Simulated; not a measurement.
## Charge state +1 of V_N in GaN (P6_3mc)

How does the lattice of GaN (P6_3mc) respond to V_N at charge +1, and which states lie at the filling edge? The model is a cell of 72 host atoms with 1 N taken out.

Program: an electronic-structure code. Level of theory: plane-wave PAW DFT, r2SCAN; relaxation and single points of a defect supercell at fixed charge in a uniform background. Results are calculated unless marked as measured.

### Step 1. The starting structure

The cell holds 71 atoms: 36 Ga and 35 N. Its edges and angles: a = 9.550 Å, b = 9.550 Å, c = 10.368 Å, α = 90.0°, β = 90.0°, γ = 120.0°. It derives from GaN (space group P6_3mc). Nearest the centre at fractional (0.556, 0.444, 0.438): Ga26 at 1.95 Å, Ga57 at 1.95 Å, Ga34 at 1.95 Å, Ga33 at 1.95 Å, N59 at 3.18 Å, N28 at 3.18 Å, N35 at 3.18 Å, N32 at 3.18 Å. The cell carries charge +1.

Coordinates:

```xyz
71
Lattice="9.5498 0.0000 0.0000 -4.7749 8.2704 0.0000 0.0000 0.0000 10.3677" Properties=species:S:1:pos:R:3 pbc="T T T"
Ga    1.5916    0.9189    2.5873
Ga    0.0000    1.8379    5.1792
N     1.5916    0.9189    4.5405
N     0.0000    1.8379    1.9486
Ga    1.5916    0.9189    7.7711
Ga    0.0000    1.8379   10.3630
N     1.5916    0.9189    9.7243
N     0.0000    1.8379    7.1324
Ga    0.0000    3.6757    2.5873
Ga   -1.5916    4.5947    5.1792
N     0.0000    3.6757    4.5405
N    -1.5916    4.5947    1.9486
Ga    0.0000    3.6757    7.7711
Ga   -1.5916    4.5947   10.3630
N     0.0000    3.6757    9.7243
N    -1.5916    4.5947    7.1324
Ga   -1.5916    6.4325    2.5873
Ga   -3.1833    7.3515    5.1792
N    -1.5916    6.4325    4.5405
N    -3.1833    7.3515    1.9486
Ga   -1.5916    6.4325    7.7711
Ga   -3.1833    7.3515   10.3630
N    -1.5916    6.4325    9.7243
N    -3.1833    7.3515    7.1324
Ga    4.7749    0.9189    2.5873
Ga    3.1833    1.8379    5.1792
N     4.7749    0.9189    4.5405
N     3.1833    1.8379    1.9486
Ga    4.7749    0.9189    7.7711
Ga    3.1833    1.8379   10.3630
N     4.7749    0.9189    9.7243
N     3.1833    1.8379    7.1324
Ga    3.1833    3.6757    2.5873
Ga    1.5916    4.5947    5.1792
N     1.5916    4.5947    1.9486
Ga    3.1833    3.6757    7.7711
Ga    1.5916    4.5947   10.3630
N     3.1833    3.6757    9.7243
N     1.5916    4.5947    7.1324
Ga    1.5916    6.4325    2.5873
Ga    0.0000    7.3515    5.1792
N     1.5916    6.4325    4.5405
N     0.0000    7.3515    1.9486
Ga    1.5916    6.4325    7.7711
Ga    0.0000    7.3515   10.3630
N     1.5916    6.4325    9.7243
N     0.0000    7.3515    7.1324
Ga    7.9582    0.9189    2.5873
Ga    6.3665    1.8379    5.1792
N     7.9582    0.9189    4.5405
N     6.3665    1.8379    1.9486
Ga    7.9582    0.9189    7.7711
Ga    6.3665    1.8379   10.3630
N     7.9582    0.9189    9.7243
N     6.3665    1.8379    7.1324
Ga    6.3665    3.6757    2.5873
Ga    4.7749    4.5947    5.1792
N     6.3665    3.6757    4.5405
N     4.7749    4.5947    1.9486
Ga    6.3665    3.6757    7.7711
Ga    4.7749    4.5947   10.3630
N     6.3665    3.6757    9.7243
N     4.7749    4.5947    7.1324
Ga    4.7749    6.4325    2.5873
Ga    3.1833    7.3515    5.1792
N     4.7749    6.4325    4.5405
N     3.1833    7.3515    1.9486
Ga    4.7749    6.4325    7.7711
Ga    3.1833    7.3515   10.3630
N     4.7749    6.4325    9.7243
N     3.1833    7.3515    7.1324
```

The host's dielectric constants go in as inputs: (5.83, 5.83, 6.02) for the electrons alone, (10.10, 10.10, 11.19) with the ions, computed on the host (DFPT, PBEsol, on the r2SCAN cell), and a cell off the functional's own equilibrium shifts the ionic part.

The cell's shortest repeat is 9.5 Å.

### Step 2. Relaxation, r2SCAN

Each atom starts 0.05 Å or so off its site in a random direction: a symmetric start keeps its symmetry, and would miss off-centre moves and Jahn–Teller distortions. Forces are taken at one point at (¼, ¼, ¼). The cell holds 1 electron fewer than the neutral one, with a uniform background that keeps it neutral on the whole.

Input file qp1.relax/input.yaml:

```yaml
crystal:
  lattice:
    - [9.54981763, 0.0, 0.0]
    - [-4.77490882, 8.27038467, 0.0]
    - [0.0, 0.0, 10.36766323]
  atoms:
    - { symbol: Ga, position: [0.22222222, 0.11111111, 0.24955312] }
    - { symbol: Ga, position: [0.11111111, 0.22222222, 0.49955312] }
    - { symbol: "N", position: [0.22222222, 0.11111111, 0.43794688] }
    - { symbol: "N", position: [0.11111111, 0.22222222, 0.18794688] }
    - { symbol: Ga, position: [0.22222222, 0.11111111, 0.74955312] }
    - { symbol: Ga, position: [0.11111111, 0.22222222, 0.99955312] }
    - { symbol: "N", position: [0.22222222, 0.11111111, 0.93794688] }
    - { symbol: "N", position: [0.11111111, 0.22222222, 0.68794688] }
    - { symbol: Ga, position: [0.22222222, 0.44444444, 0.24955312] }
    - { symbol: Ga, position: [0.11111111, 0.55555556, 0.49955312] }
    - { symbol: "N", position: [0.22222222, 0.44444444, 0.43794688] }
    - { symbol: "N", position: [0.11111111, 0.55555556, 0.18794688] }
    - { symbol: Ga, position: [0.22222222, 0.44444444, 0.74955312] }
    - { symbol: Ga, position: [0.11111111, 0.55555556, 0.99955312] }
    - { symbol: "N", position: [0.22222222, 0.44444444, 0.93794688] }
    - { symbol: "N", position: [0.11111111, 0.55555556, 0.68794688] }
    - { symbol: Ga, position: [0.22222222, 0.77777778, 0.24955312] }
    - { symbol: Ga, position: [0.11111111, 0.88888889, 0.49955312] }
    - { symbol: "N", position: [0.22222222, 0.77777778, 0.43794688] }
    - { symbol: "N", position: [0.11111111, 0.88888889, 0.18794688] }
    - { symbol: Ga, position: [0.22222222, 0.77777778, 0.74955312] }
    - { symbol: Ga, position: [0.11111111, 0.88888889, 0.99955312] }
    - { symbol: "N", position: [0.22222222, 0.77777778, 0.93794688] }
    - { symbol: "N", position: [0.11111111, 0.88888889, 0.68794688] }
    - { symbol: Ga, position: [0.55555556, 0.11111111, 0.24955312] }
    - { symbol: Ga, position: [0.44444444, 0.22222222, 0.49955312] }
    - { symbol: "N", position: [0.55555556, 0.11111111, 0.43794688] }
    - { symbol: "N", position: [0.44444444, 0.22222222, 0.18794688] }
    - { symbol: Ga, position: [0.55555556, 0.11111111, 0.74955312] }
    - { symbol: Ga, position: [0.44444444, 0.22222222, 0.99955312] }
    - { symbol: "N", position: [0.55555556, 0.11111111, 0.93794688] }
    - { symbol: "N", position: [0.44444444, 0.22222222, 0.68794688] }
    - { symbol: Ga, position: [0.55555556, 0.44444444, 0.24955312] }
    - { symbol: Ga, position: [0.44444444, 0.55555556, 0.49955312] }
    - { symbol: "N", position: [0.44444444, 0.55555556, 0.18794688] }
    - { symbol: Ga, position: [0.55555556, 0.44444444, 0.74955312] }
    - { symbol: Ga, position: [0.44444444, 0.55555556, 0.99955312] }
    - { symbol: "N", position: [0.55555556, 0.44444444, 0.93794688] }
    - { symbol: "N", position: [0.44444444, 0.55555556, 0.68794688] }
    - { symbol: Ga, position: [0.55555556, 0.77777778, 0.24955312] }
    - { symbol: Ga, position: [0.44444444, 0.88888889, 0.49955312] }
    - { symbol: "N", position: [0.55555556, 0.77777778, 0.43794688] }
    - { symbol: "N", position: [0.44444444, 0.88888889, 0.18794688] }
    - { symbol: Ga, position: [0.55555556, 0.77777778, 0.74955312] }
    - { symbol: Ga, position: [0.44444444, 0.88888889, 0.99955312] }
    - { symbol: "N", position: [0.55555556, 0.77777778, 0.93794688] }
    - { symbol: "N", position: [0.44444444, 0.88888889, 0.68794688] }
    - { symbol: Ga, position: [0.88888889, 0.11111111, 0.24955312] }
    - { symbol: Ga, position: [0.77777778, 0.22222222, 0.49955312] }
    - { symbol: "N", position: [0.88888889, 0.11111111, 0.43794688] }
    - { symbol: "N", position: [0.77777778, 0.22222222, 0.18794688] }
    - { symbol: Ga, position: [0.88888889, 0.11111111, 0.74955312] }
    - { symbol: Ga, position: [0.77777778, 0.22222222, 0.99955312] }
    - { symbol: "N", position: [0.88888889, 0.11111111, 0.93794688] }
    - { symbol: "N", position: [0.77777778, 0.22222222, 0.68794688] }
    - { symbol: Ga, position: [0.88888889, 0.44444444, 0.24955312] }
    - { symbol: Ga, position: [0.77777778, 0.55555556, 0.49955312] }
    - { symbol: "N", position: [0.88888889, 0.44444444, 0.43794688] }
    - { symbol: "N", position: [0.77777778, 0.55555556, 0.18794688] }
    - { symbol: Ga, position: [0.88888889, 0.44444444, 0.74955312] }
    - { symbol: Ga, position: [0.77777778, 0.55555556, 0.99955312] }
    - { symbol: "N", position: [0.88888889, 0.44444444, 0.93794688] }
    - { symbol: "N", position: [0.77777778, 0.55555556, 0.68794688] }
    - { symbol: Ga, position: [0.88888889, 0.77777778, 0.24955312] }
    - { symbol: Ga, position: [0.77777778, 0.88888889, 0.49955312] }
    - { symbol: "N", position: [0.88888889, 0.77777778, 0.43794688] }
    - { symbol: "N", position: [0.77777778, 0.88888889, 0.18794688] }
    - { symbol: Ga, position: [0.88888889, 0.77777778, 0.74955312] }
    - { symbol: Ga, position: [0.77777778, 0.88888889, 0.99955312] }
    - { symbol: "N", position: [0.88888889, 0.77777778, 0.93794688] }
    - { symbol: "N", position: [0.77777778, 0.88888889, 0.68794688] }
  host:
    repeats: [3, 3, 2]
    atoms:
      - { symbol: Ga, position: [0.66666667, 0.33333333, 0.49910624] }
      - { symbol: Ga, position: [0.33333333, 0.66666667, 0.99910624] }
      - { symbol: "N", position: [0.66666667, 0.33333333, 0.87589376] }
      - { symbol: "N", position: [0.33333333, 0.66666667, 0.37589376] }
total_charge: 1
basis:
  ecutwfc: 500
  xc_grid: 2
hamiltonian:
  xc: r2scan
  pseudopotentials: { kind: paw, paw: { folder: soft_1 } }
kpoints:
  mp_grid: { grid: [1, 1, 1], shift: [0.25, 0.25, 0.25] }
scf:
  occupations: { method: fixed }
  max_iter: 100
output:
  forces: true
  charged_corrections:
    epsilon: [5.83, 5.83, 6.02]
    static_epsilon: [10.1, 10.1, 11.19]
    defect_position: [0.555556, 0.444444, 0.437947]
relax:
  f_tol: 0.02
  max_steps: 80
  random_displacement: { amplitude: 0.05, seed: 2139 }
checkpoint:
  write: "../qp1.relax.run"
  compress: false
  write_wavefunctions: true
  write_every: 100000
```

Launch:

```sh
$ dft run input.yaml --threads 8 --pin off --max-ram 15073MiB --backend cpu --events-out ev --progress --plain --runs-dir out
```

Numbers of over 12 decimals in the logs are rounded to 6 here.

The program printed:

```text
[... repeated set-up lines and file paths are left out, and long positions are rounded to six places ...]
Engine: dft, aarch64-unknown-linux-gnu
Pseudopotentials: kind: paw
Pseudopotential: Ga, paw, valence charge 13, recommended cutoff 500 eV (meta_gga), soft_1/Ga.paw
Pseudopotential: N, paw, valence charge 5, recommended cutoff 500 eV (meta_gga), soft_1/N.paw
Functional definition: r2SCAN
  parameter k0 = 0.174
  parameter k1 = 0.065
  parameter a1 = 4.9479
  exchange = r2scan_x(k0 = k0, k1 = k1, a1 = a1)
  correlation = r2scan_c
Crystal: 71 atoms, lattice volume = 818.845 Å³
Basis set: ecut = 500 eV, 20899 PW (Γ), exchange–correlation on 144×144×160 points (8 copies of the dense FFT grid, shifted against one another)
Bands: 392, of which v1, the nominal top of the filled ones, is band 321 counted from 1 (320 counted from 0)
Symmetry: 1 space group operations
k-points: 1
Non-local potential: Ga, projectors of the file, l = 0: 2, l = 1: 2, l = 2: 3, l = 3: 1
Non-local potential: N, projectors of the file, l = 0: 2, l = 1: 2, l = 2: 1
PAW form: soft (Blöchl's): semilocal exchange-correlation on the pseudo side does not see the compensation charge
PAW frozen core: Ga, regenerated for the run's functional (the file was generated under x = pbe(κ = 0.804, μ = 0.219515), c = pbe(β = 0.066725))
PAW frozen core: N, regenerated for the run's functional (the file was generated under x = pbe(κ = 0.804, μ = 0.219515), c = pbe(β = 0.066725))
PAW one-centre angular grid: Ga, 590 points (default); XC on 160 Gauss nodes
PAW one-centre angular grid: N, 302 points (default); XC on 160 Gauss nodes
Initial density: superposition of atomic densities (chi_scale 0.1, normalization cell, long waves kept (reshape's long-wave potential 0.27 eV rms))
Initial wavefunctions: pseudopotential atomic-orbital guess
Functional: x = r2scan, c = r2scan; τ floored in thin density (d = 2e-4 eV/Å³)
SCF iter   1: F=—  HF=-149990.467155 eV  |F-HF|=—  |Δ(HF+E_count)|=         —  Δρ=1.18e-1  dr2=8.89e1  dr2_τ=9.83e0  ethr=3.10e-3  ⟨swp⟩=4.0  Hψ=1020  notcnv=0  defer=67
preconditioner: auto → Resta (q_TF=auto, 2.620 Å⁻¹)  ε∞=4.4  [insulator: Δε(μ)=3.100 eV  Ē_g=17.913 eV  n_scr=236 (ndim 8)  ℏωp=32.9 eV  f_vac=0.000  ε∞_Penn≈4.4]
SCF iter   2: F=—  HF=-149971.310396 eV  |F-HF|=—  |Δ(HF+E_count)|=    1.92e1  Δρ=5.21e-2  dr2=1.22e1  dr2_τ=1.32e0  ethr=3.10e-3  ⟨swp⟩=3.0  Hψ=756  notcnv=0  defer=67
SCF iter   3: F=—  HF=-149972.298229 eV  |F-HF|=—  |Δ(HF+E_count)|=   9.88e-1  Δρ=1.80e-2  dr2=2.04e0  dr2_τ=1.39e-1  ethr=1.90e-3  ⟨swp⟩=2.0  Hψ=328  notcnv=0  defer=68
SCF iter   4: F=—  HF=-149972.168671 eV  |F-HF|=—  |Δ(HF+E_count)|=   1.30e-1  Δρ=3.84e-3  dr2=7.84e-2  dr2_τ=3.87e-3  ethr=3.18e-4  ⟨swp⟩=3.0  Hψ=648  notcnv=0  defer=69
SCF iter   5: F=—  HF=-149972.221660 eV  |F-HF|=—  |Δ(HF+E_count)|=   5.30e-2  Δρ=1.73e-3  dr2=2.33e-2  dr2_τ=2.48e-3  ethr=1.22e-5  ⟨swp⟩=3.0  Hψ=650  notcnv=0  defer=69
SCF iter   6: F=—  HF=-149972.211517 eV  |F-HF|=—  |Δ(HF+E_count)|=   1.01e-2  Δρ=3.54e-4  dr2=1.07e-3  dr2_τ=3.30e-5  ethr=3.63e-6  ⟨swp⟩=2.0  Hψ=648  notcnv=0  defer=69
SCF iter   7: F=—  HF=-149972.212471 eV  |F-HF|=—  |Δ(HF+E_count)|=   9.53e-4  Δρ=1.27e-4  dr2=1.18e-4  dr2_τ=1.07e-5  ethr=1.67e-7  ⟨swp⟩=2.0  Hψ=713  notcnv=0  defer=68
SCF iter   8: F=—  HF=-149972.212494 eV  |F-HF|=—  |Δ(HF+E_count)|=   2.29e-5  Δρ=6.58e-5  dr2=3.41e-5  dr2_τ=3.36e-6  ethr=1.83e-8  ⟨swp⟩=2.0  Hψ=646  notcnv=0  defer=68
SCF iter   9: F=-149972.212491 eV  HF=-149972.212491 eV  |F-HF|=5.91e-7  |Δ(HF+E_count)|=   2.05e-6  Δρ=1.66e-5  dr2=2.27e-6  dr2_τ=1.34e-7  ethr=1.56e-9  ⟨swp⟩=4.0  Hψ=1264  notcnv=0
SCF 1 converged in 9 iterations: F = -149972.212491 eV  dr2 = 2.27e-6
  greatest PAW one-centre occupation: 0.994 electrons in one spin orbital (limit 2), on the Ga atom at site 44 (counted from 0), in its partial waves of l = 2
relax step   1: F+E_penalty+E_count = -149972.21249087 eV  Δ(F+E_penalty+E_count) = +0.000e0 eV  max|allowed force component| = 1.692e0 eV/Å  Δτ_max = 0.0000 Å  (9 SCF iters, dr2 threshold 1.00e-5 eV, accepted)
[... the SCF cycles and remarks between the steps are left out from here to the last step ...]
relax step   2: F+E_penalty+E_count = -149973.76538707 eV  Δ(F+E_penalty+E_count) = -1.553e0 eV  max|allowed force component| = 7.993e-1 eV/Å  Δτ_max = 0.0840 Å  (6 SCF iters, dr2 threshold 1.00e-4 eV, accepted)
relax step   3: F+E_penalty+E_count = -149974.25318347 eV  Δ(F+E_penalty+E_count) = -4.878e-1 eV  max|allowed force component| = 8.826e-2 eV/Å  Δτ_max = 0.0435 Å  (6 SCF iters, dr2 threshold 3.99e-5 eV, accepted)
relax step   4: F+E_penalty+E_count = -149974.25391964 eV  Δ(F+E_penalty+E_count) = -7.362e-4 eV  max|allowed force component| = 3.963e-2 eV/Å  Δτ_max = 0.0285 Å  (7 SCF iters, dr2 threshold 4.87e-7 eV, accepted)
relax step   5: F+E_penalty+E_count = -149974.25608250 eV  Δ(F+E_penalty+E_count) = -2.163e-3 eV  max|allowed force component| = 2.497e-2 eV/Å  Δτ_max = 0.0131 Å  (7 SCF iters, accepted)
SCF iter   1: F=—  HF=-149974.254690 eV  |F-HF|=—  |Δ(HF+E_count)|=         —  Δρ=6.89e-4  dr2=1.57e-3  dr2_τ=2.84e-3  ethr=1.93e-6  ⟨swp⟩=5.0  Hψ=937  notcnv=0  defer=69
SCF iter   2: F=—  HF=-149974.255829 eV  |F-HF|=—  |Δ(HF+E_count)|=   1.14e-3  Δρ=3.50e-4  dr2=3.19e-4  dr2_τ=5.15e-6  ethr=2.44e-7  ⟨swp⟩=2.0  Hψ=751  notcnv=0  defer=69
SCF iter   3: F=—  HF=-149974.255851 eV  |F-HF|=—  |Δ(HF+E_count)|=   2.22e-5  Δρ=5.78e-5  dr2=2.06e-5  dr2_τ=1.60e-6  ethr=4.97e-8  ⟨swp⟩=2.0  Hψ=642  notcnv=0  defer=68
SCF iter   4: F=—  HF=-149974.256363 eV  |F-HF|=—  |Δ(HF+E_count)|=   5.12e-4  Δρ=2.42e-5  dr2=4.11e-6  dr2_τ=4.92e-7  ethr=3.21e-9  ⟨swp⟩=2.0  Hψ=646  notcnv=0  defer=67
SCF iter   5: F=—  HF=-149974.256363 eV  |F-HF|=—  |Δ(HF+E_count)|=   3.16e-8  Δρ=9.15e-6  dr2=6.12e-7  dr2_τ=3.95e-8  ethr=6.40e-10  ⟨swp⟩=2.0  Hψ=646  notcnv=0  defer=67
SCF iter   6: F=-149974.256363 eV  HF=-149974.256363 eV  |F-HF|=8.91e-9  |Δ(HF+E_count)|=   2.84e-8  Δρ=2.61e-6  dr2=4.92e-8  dr2_τ=3.46e-9  ethr=1.56e-11  ⟨swp⟩=4.0  Hψ=1355  notcnv=0
SCF 6 converged in 6 iterations: F = -149974.256363 eV  dr2 = 4.92e-8
relax step   6: F+E_penalty+E_count = -149974.25636310 eV  Δ(F+E_penalty+E_count) = -2.806e-4 eV  max|allowed force component| = 1.461e-2 eV/Å  Δτ_max = 0.0083 Å  (6 SCF iters, accepted)
NSCF: frozen V_eff on 1 k-points
the band table was solved once a step of the walk had ended and its energy, with any forces and stress, was formed, with the checks that follow a solve (1494 applications of the Hamiltonian). They found nothing against the state; [...]
iter 1 solved again at ethr=7.69e-12 eV; its pass at ethr=3.10e-3 eV (dr2=4.94e-8 eV) is discarded
SCF iter   1: F=—  HF=-149974.256363 eV  |F-HF|=—  |Δ(HF+E_count)|=         —  Δρ=2.61e-6  dr2=4.92e-8  dr2_τ=3.46e-9  ethr=7.69e-12  ⟨swp⟩=1.0  Hψ=1088  notcnv=0
SCF iter   2: F=-149974.256363 eV  HF=-149974.256363 eV  |F-HF|=1.29e-8  |Δ(HF+E_count)|=   1.06e-8  Δρ=1.50e-6  dr2=1.50e-8  dr2_τ=5.16e-10  ethr=7.67e-12  ⟨swp⟩=4.0  Hψ=1056  notcnv=0
SCF 7 converged in 2 iterations: F = -149974.256363 eV  dr2 = 1.50e-8
NSCF: frozen V_eff on 1 k-points
the band table was solved once a step of the walk had ended and its energy, with any forces and stress, was formed, with the checks that follow a solve (1101 applications of the Hamiltonian). They found nothing against the state; [...]
SCF converged after 2 iterations
Free energy (F): -149974.256363 eV
Harris-Foulkes:  -149974.256363 eV  (|F-HF|=1.29e-8)
Internal energy: -149974.256363 eV  (E = F + TS)
E sigma→0 (E₀):  -149974.256363 eV
Fermi energy:    9.280292 eV
--- Per-component energies (eV) ---
  E_band       = -626.233241
  E_kinetic    = 8506.427773
  E_local      = -51224.125881  (includes V_loc(G=0)·N_el)
  E_nonlocal   = -1948.687570
  E_hartree    = 32478.005286
  E_xc         = -4099.449426
  E_vxc        = -4939.861291  (∫ρ·V_xc dr)
  E_paw        = -76955.023022  (= ΣΔE_a)
  E_vpaw       = -16245.067415  (= ΣTr[D̂ρ^β])
  E_aug_tail   = 0.000868  (compensation charges beyond the density's cutoff)
  E_vtau       = 269.070234  (kinetic-family band-sum trace: ∫τ·v_τ [+ j·A + Jᵃ·Aᵃ] dr)
  E_ewald      = -56706.859272
  E_core_change = -24.545120  (= ΣΔE_core)
  E_smearing   = -0.000000  (= −TS)
  E_closure    = -0.000000  (closes the sum)
  E_deformation_potential = 17.959546  (in the stress; not in F)
  Σ components = -149974.256363   (vs F -149974.256363, Δ=0.00e0)
--- Forces (eV/Å), atoms counted from 1 ---
  atom   1  Ga    -0.00350050     0.00237890    -0.00434617
  atom   2  Ga    -0.00057225     0.00711563     0.00102931
  [... 23 atoms left out ...]
  atom  26  Ga    -0.00271785     0.00192531    -0.00162408
  [... 1 atom left out ...]
  atom  28  N     -0.00033355    -0.00064597    -0.00569935
  [... 3 atoms left out ...]
  atom  32  N      0.00194245    -0.00467140     0.00447607
  atom  33  Ga     0.00283884     0.00101542    -0.00944079
  atom  34  Ga    -0.01462042    -0.00002970     0.00549047
  atom  35  N     -0.00024877    -0.00106742     0.00468215
  [... 3 atoms left out ...]
  atom  39  N     -0.00094065     0.00156709    -0.00064168
  [... 17 atoms left out ...]
  atom  57  Ga     0.00490218     0.00117023    -0.00124618
  [... 1 atom left out ...]
  atom  59  N     -0.00086786    -0.00175543     0.00139494
  [... 3 atoms left out ...]
  atom  63  N      0.00376458     0.00004281     0.00215866
  [... 8 atoms left out ...]
  max |Σ_I F_I| component: 6.96e-3 eV/Å
--- Charged-cell corrections in eV (Makov–Payne, q = +1.000 e, ε = [10.100, 10.100, 11.190]) ---
  F (periodic)     = -149974.256363  (uncorrected; the corrections below are reported, never added to it)
  E_corr1          = +0.209877  (monopole, q²α_M/2ε̄L, of the cell on which ε is isotropic)
  F Makov-Payne    = -149974.046486  (F + E_corr1; no measured alignment; for a localised charge, not one spread in a band: unchecked)
  no potential alignment in this run, which stands beside a crystal: run the host's input off dft write-host-input, and read the two finished runs by dft place-levels (neither reads a slab, a wire or a sheet, whose cell leaves a vacuum)
--- Band table (eV) ---
  k-point 0: bands = ["-7.1977", "-7.0028", "-6.9887", "-6.9165", [... 384 left out ...] "18.3581", "18.3735", "18.4941", "18.7381"]
--- Relaxed structure (6 steps of the walk, 6 accepted, 0 SCFs on fresh bases) ---
  F+E_penalty+E_count = -149974.25636310 eV   max|allowed force component| = 1.461e-2 eV/Å
  atoms:
    - { symbol: Ga, position: [0.221469, 0.110695, 0.249103] }
    - { symbol: Ga, position: [0.110662, 0.221897, 0.499787] }
    [... 23 atoms left out ...]
    - { symbol: Ga, position: [0.443352, 0.219906, 0.500007] }
    [... 1 atom left out ...]
    - { symbol: N, position: [0.445046, 0.223045, 0.189939] }
    [... 3 atoms left out ...]
    - { symbol: N, position: [0.445478, 0.223921, 0.686437] }
    - { symbol: Ga, position: [0.555642, 0.444793, 0.246566] }
    - { symbol: Ga, position: [0.444643, 0.556032, 0.499059] }
    - { symbol: N, position: [0.444972, 0.555518, 0.189220] }
    [... 3 atoms left out ...]
    - { symbol: N, position: [0.445539, 0.555115, 0.686277] }
    [... 17 atoms left out ...]
    - { symbol: Ga, position: [0.780654, 0.557269, 0.499999] }
    [... 1 atom left out ...]
    - { symbol: N, position: [0.777432, 0.555433, 0.189995] }
    [... 3 atoms left out ...]
    - { symbol: N, position: [0.776772, 0.555147, 0.686521] }
    [... 8 atoms left out ...]
```

It took 93 s on 8 threads of Arm Neoverse V2, shared host; peak memory 2.7 GiB.

[end of part 1 of 2]

[Logs are printed without paths, hosts, clocks, repeated set-up lines and the standing remarks that a program may print on its own settings, such as how far it seeks lower states.]

[Hosts, paths, dates, database ids (printed as entryN), source tags and the programs' standing remarks are cut or masked in the printed files.]

[A defect's name tells the site on which it was built; relaxed atoms can leave that site.]

[For some hosts the program warned that the k-mesh of the response run may be too coarse for force constants and the static dielectric constant; such warnings are not shown here.]
